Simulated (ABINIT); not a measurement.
# A GW chain in ABINIT: Be2C (Fm-3m), part 3 of 3

Wanted: ground state, empty states, screening and self-energy for Be2C (Fm-3m).

ABINIT 10.8.3.22 (patched build); PBE and many-body steps on it, plane waves. Known limits of the many-body steps: not at the basis limit; coarse k mesh.

So far. Step 3 (Bands along the symmetry lines): The gap is 1.174 eV, as in the run before at this level. Step 4 (Empty states on the mesh, 4×4×4 mesh, 28 bands): On this mesh the gap is 1.174 eV.

The database entry behind the starting cell differs from later determinations by our own check (0.1 to 0.3 % short, probably kX units), so it need not match the best structure at ambient conditions.

## Step 5: Screening, 4×4×4 mesh, 24 bands, screening to 119.7 eV

The RPA dielectric matrix is built and inverted for each q.

This step: RPA screening on PBE, plane waves, norm-conserving pseudopotentials.

Input file run.abi:

```
acell 3*1.0 Angstrom
rprim 
  -0.000000000000 2.165000000000 2.165000000000
  2.165000000000 -0.000000000000 2.165000000000
  2.165000000000 2.165000000000 -0.000000000000
ntypat 2
znucl 4 6
natom 3
typat 1 1 2
xred 
  0.250000000000 0.250000000000 0.250000000000
  0.750000000000 0.750000000000 0.750000000000
  0.000000000000 0.000000000000 0.000000000000
pp_dirpath "pseudos"
pseudos "Be.upf, C.upf"
ecut 38
ngkpt 4 4 4
nshiftk 1
shiftk 0 0 0
kptopt 1
chksymbreak 0
istwfk *1
occopt 1
irdwfk 1
optdriver 3
nband 24
ecuteps 4.4
inclvkb 2
awtr 1
symchi 1
indata_prefix "in"
outdata_prefix "out"
tmpdata_prefix "tmp"
```

Launch:

```console
abinit run.abi > log
```

Numbers of over 12 decimals in the logs are rounded to 6 here.

What it wrote:

```text
.Version 10.8.3.22 of ABINIT. v10.8.2 released Aug 2026.

 Symmetries : space group Fm -3 m (#225); Bravais cF (face-center cubic)
[... echo of the input left out ...]
== DATASET  1 ==================================================================
-   mpi_nproc: 1, omp_nthreads: -1 (-1 if OMP is not activated)

--- !DatasetInfo
iteration_state: {dtset: 1, }
dimensions: {natom: 3, nkpt: 8, mband: 24, nsppol: 1, nspinor: 1, nspden: 1, mpw: 1540, }
cutoff_energies: {ecut:  38.0, pawecutdg:  -1.0, }
electrons: {nelect:   1.20000000E+01, charge:   0.00000000E+00, occopt:   1.00000000E+00, tsmear:   1.00000000E-02, }

 SCREENING: Calculation of the susceptibility and dielectric matrices

 Based on a program developped by R.W. Godby, V. Olevano, G. Onida, and L. Reining.
 Incorporated in ABINIT by V. Olevano, G.-M. Rignanese, and M. Torrent.
.Using double precision arithmetic ; gwpc =  8

[... cell and pseudopotentials left out ...]
--------------------------------------------------------------------------------

 ==== K-mesh for the wavefunctions ====
 Number of points in the irreducible wedge :     8
[... list of points left out ...]
 Together with 48 symmetry operations and time-reversal symmetry
 yields    64 points in the full Brillouin Zone.

 ==== Q-mesh for the screening function ====
 Number of points in the irreducible wedge :     8
[... list of points left out ...]
 Together with 48 symmetry operations and time-reversal symmetry
 yields    64 points in the full Brillouin Zone.

 setmesh: FFT mesh size selected  =    24x   24x   24
          total number of points  =        13824

 vcoul_init : cutoff-mode = AUXILIARY_FUNCTION
 q-points for optical limit:   1
     1)      0.000010    0.000020    0.000030

- screening: taking advantage of time-reversal symmetry
- Maximum band index for partially occupied states nbvw = 6
- Remaining bands to be divided among processors   nbcw = 18
- Number of bands treated by each node ~18

 Number of electrons calculated from density =   12.0000; Expected =   12.0000
 average of density, n =  0.087616
 r_s =    1.3967
 omega_plasma =   28.5526 [eV]

 calculating chi0 at frequencies [eV] :
  1    0.000000E+00    0.000000E+00
  2    0.000000E+00    2.855263E+01

--------------------------------------------------------------------------------
  q-point number  1        q = ( 0.000000, 0.000000, 0.000000) [r.l.u.]
--------------------------------------------------------------------------------
[... chi0 elements left out ...]
 For q-point:  0.000010 0.000020 0.000030
  dielectric constant =   8.2497
  dielectric constant without local fields =   9.0110

  Average fulfillment of the sum rule on Im[epsilon] for q-point    1 :     40.14  [%]
[... wings left out ...]
  q-point number  2        q = ( 0.250000, 0.000000, 0.000000) [r.l.u.]
--------------------------------------------------------------------------------
[... chi0 elements left out ...]
  Average fulfillment of the sum rule on Im[epsilon] for q-point    2 :     65.23  [%]

 [... 6 further q-points ...]
```

This step gave:

* ε∞ with local fields, on this mesh, along the program's q direction: 8.250
* the same without local fields: 9.011
* plasma frequency: 28.55 eV
* plane waves in the screening matrix: 59

Local fields lower ε∞ by 8 %. On a Γ-centred mesh this coarse the value itself is usually too large, while a short band sum pulls it down.

## Step 6: Self-energy, 4×4×4 mesh, 24 bands, screening to 119.7 eV

The self-energy is evaluated for the states that the input lists, and the levels follow from it, in one-shot runs by the linearised quasiparticle equation.

This step: G0W0 on PBE, plane waves, norm-conserving pseudopotentials.

Changes to run.abi since step 5:

```diff
@@ -24,8 +24,17 @@
 irdwfk 1
-optdriver 3
+optdriver 4
 nband 24
+gwcalctyp 0
+ecutsigx 38
+symsigma 1
+nkptgw 2
+kptgw 
+  0.0000000000 0.0000000000 0.0000000000
+  0.5000000000 0.5000000000 0.0000000000
+bdgw 
+  4 9
+  5 8
 ecuteps 4.4
-inclvkb 2
-awtr 1
-symchi 1
+irdscr 1
+ppmodel 1
 indata_prefix "in"
```

Launch:

```console
abinit run.abi > log
```

What it wrote:

```text
.Version 10.8.3.22 of ABINIT. v10.8.2 released Aug 2026.

 Symmetries : space group Fm -3 m (#225); Bravais cF (face-center cubic)
[... echo of the input left out ...]
== DATASET  1 ==================================================================
-   mpi_nproc: 1, omp_nthreads: -1 (-1 if OMP is not activated)

--- !DatasetInfo
iteration_state: {dtset: 1, }
dimensions: {natom: 3, nkpt: 8, mband: 24, nsppol: 1, nspinor: 1, nspden: 1, mpw: 1540, }
cutoff_energies: {ecut:  38.0, pawecutdg:  -1.0, }
electrons: {nelect:   1.20000000E+01, charge:   0.00000000E+00, occopt:   1.00000000E+00, tsmear:   1.00000000E-02, }

 SIGMA: Calculation of the GW corrections

 Based on a program developped by R.W. Godby, V. Olevano, G. Onida, and L. Reining.
 Incorporated in ABINIT by V. Olevano, G.-M. Rignanese, and M. Torrent.
.Using double precision arithmetic ; gwpc =  8

[... cell and pseudopotentials left out ...]
--------------------------------------------------------------------------------

 ==== K-mesh for the wavefunctions ====
 Number of points in the irreducible wedge :     8
[... list of points left out ...]
 Together with 48 symmetry operations and time-reversal symmetry
 yields    64 points in the full Brillouin Zone.

 ==== Q-mesh for screening function ====
 Number of points in the irreducible wedge :     8
[... list of points left out ...]
 Together with 48 symmetry operations and time-reversal symmetry
 yields    64 points in the full Brillouin Zone.

 vcoul_init : cutoff-mode = AUXILIARY_FUNCTION
 q-points for optical limit:   1
     1)      0.000010    0.000020    0.000030
 setmesh: FFT mesh size selected  =    36x   36x   36
          total number of points  =        46656

 Number of electrons calculated from density =   12.0000; Expected =   12.0000
 average of density, n =  0.087616
 r_s =    1.3967
 omega_plasma =   28.5526 [eV]

 === KS Band Gaps ===
  >>>> For spin  1
   Minimum direct gap =   4.1717 [eV], located at k-point      :   0.0000  0.0000  0.0000
   Fundamental gap    =   1.1744 [eV], Top of valence bands at :   0.0000  0.0000  0.0000
                                       Bottom of conduction at :   0.5000  0.5000  0.0000
 SIGMA fundamental parameters:
 PLASMON POLE MODEL  1
 number of plane-waves for SigmaX                 1471
 number of plane-waves for SigmaC and W             59
 number of plane-waves for wavefunctions          1471
 number of bands                                    24
 number of independent spin polarizations            1
 number of spinorial components                      1
 number of k-points in IBZ                           8
 number of q-points in IBZ                           8
 number of symmetry operations                      48
 number of k-points in BZ                           64
 number of q-points in BZ                           64
 number of frequencies for dSigma/dE                 9
 frequency step for dSigma/dE [eV]                0.25
 number of omega for Sigma on real axis              0
 max omega for Sigma on real axis  [eV]           0.00
 zcut for avoiding poles [eV]                     0.10

 EPSILON^-1 parameters (SCR file):
 dimension of the eps^-1 matrix on file             59
 dimension of the eps^-1 matrix used                59
 number of plane-waves for wavefunctions          1471
 number of bands                                    24
 number of q-points in IBZ                           8
 number of frequencies                               2
 number of real frequencies                          1
 number of imag frequencies                          1

 matrix elements of self-energy operator (all in [eV])

 Perturbative Calculation

--- !SelfEnergy_ee
iteration_state: {dtset: 1, }
kpoint     : [   0.000,    0.000,    0.000, ]
spin       : 1
KS_gap     :    4.172
QP_gap     :    5.113
Delta_QP_KS:    0.941
data: !SigmaeeData |
     Band     E0 <VxcDFT>   SigX SigC(E0)      Z dSigC/dE  Sig(E)    E-E0       E
        4   8.015 -15.028 -17.183   2.440   0.808  -0.238 -14.798   0.231   8.245
        5   8.015 -15.028 -17.183   2.440   0.808  -0.238 -14.798   0.231   8.245
        6   8.015 -15.028 -17.183   2.440   0.808  -0.238 -14.798   0.231   8.245
        7  12.187 -11.931  -6.659  -3.858   0.829  -0.207 -10.759   1.172  13.358
        8  12.187 -11.931  -6.659  -3.858   0.829  -0.207 -10.759   1.172  13.358
        9  12.187 -11.931  -6.659  -3.858   0.829  -0.207 -10.759   1.172  13.358

--- !SelfEnergy_ee
iteration_state: {dtset: 1, }
kpoint     : [   0.500,    0.500,    0.000, ]
spin       : 1
KS_gap     :    5.895
QP_gap     :    6.841
Delta_QP_KS:    0.945
data: !SigmaeeData |
     Band     E0 <VxcDFT>   SigX SigC(E0)      Z dSigC/dE  Sig(E)    E-E0       E
        5   3.294 -13.356 -17.222   3.524   0.792  -0.262 -13.627  -0.271   3.023
        6   3.294 -13.356 -17.222   3.524   0.792  -0.262 -13.627  -0.271   3.023
        7   9.189 -11.110  -6.719  -3.578   0.829  -0.206 -10.436   0.674   9.864
        8  13.803 -12.523  -6.887  -4.295   0.822  -0.216 -11.420   1.103  14.906

== END DATASET(S) ==============================================================
================================================================================

 -outvars: echo values of variables after computation  --------
           etotal      0.0000000000E+00
            nband          24
             nkpt           8
          spgroup         225
 [... the other variables as echoed above ...]

 Calculation completed.
```

Numbers from this step:

| Property | Result |
| --- | --- |
| G0W0 gap on the points computed | 1.619 eV |
| starting gap on the mesh | 1.174 eV |
| k of the valence top | 0, 0, 0 |
| k of the conduction bottom | 0.5, 0.5, 0 |
| Z at the valence top | 0.808 |
| Z at the conduction bottom | 0.829 |
| least direct G0W0 gap on the computed points | 5.113 eV |

The gap on the mesh goes from 1.17 eV to 1.62 eV, a correction of +0.44 eV.

Limits: finite bands, cutoff and mesh; coarse k mesh. v1 is the top filled band, c1 the lowest empty one. Levels before and after the correction, in eV, zero at the valence-band top of each column:

```tsv
	conduction bottom	valence top
Kohn-Sham	1.17	0.00
G0W0	1.62	0.00
```

```tsv
	level	energy (eV)
Kohn-Sham	Γ v3-v1	0.000
Kohn-Sham	Γ c1-c3	4.172
Kohn-Sham	(0.5 0.5 0) v2-v1	-4.721
Kohn-Sham	(0.5 0.5 0) c1	1.174
Kohn-Sham	(0.5 0.5 0) c2	5.788
G0W0	Γ v3-v1	0.000
G0W0	Γ c1-c3	5.113
G0W0	(0.5 0.5 0) v2-v1	-5.222
G0W0	(0.5 0.5 0) c1	1.619
G0W0	(0.5 0.5 0) c2	6.661
```

## Step 8: What came out

| Quantity | Value |
| --- | --- |
| PBE gap | 1.17 eV, indirect |
| G0W0 gap on the mesh | 1.62 eV |
| GW settings | 4×4×4 mesh, 24 bands, screening to 119.7 eV, Godby-Needs plasmon pole |
| known limits | not at the basis limit; coarse k mesh |

What this shows: G0W0 moves the gap on the mesh from 1.17 eV to 1.62 eV (+0.44 eV), with Z of 0.81 and 0.83 at the edges. Local fields lower the RPA ε∞ on this mesh from 9.01 to 8.25; a Γ-centred mesh this coarse tends to raise both, most where the direct gap is narrow, while a short band sum lowers them. Only 2 of the mesh's irreducible points were corrected, so a valley elsewhere could overtake. Bands and cutoff are finite, so the gap is not at the basis limit. The miss can reach some tenths of an eV and take either sign; the mesh is an error of its own. In the G0W0 run levels were corrected at 2 k points alone, so a gap called «on the mesh» is the least over those, and an edge elsewhere would be missed. The 4×4×4 mesh is coarse for this cell, which bears on the long-range parts of exchange and screening.

[Paths, hosts, dates, memory and timing lines, banners, echoed tables and standing remarks are left out of the program output.]

[Logs are printed without paths, hosts, clocks, repeated set-up lines and the standing remarks that a program may print on its own settings, such as how far it seeks lower states.]

[Runs of the session that timed out or met a known fault of the program may be left out.]

[Hosts, paths, dates, database ids (printed as entryN), source tags and the programs' standing remarks are cut or masked in the printed files.]

[G0W0 gaps are taken among the corrected bands and points alone; a level outside them can change the order at an edge.]

[Where the unnamed code stands beside ABINIT at settings called matched, ABINIT's density can come from a denser mesh and the files from another edition; pairs whose starting gaps differed by over 0.03 eV were left out, so agreement reads better than it is.]
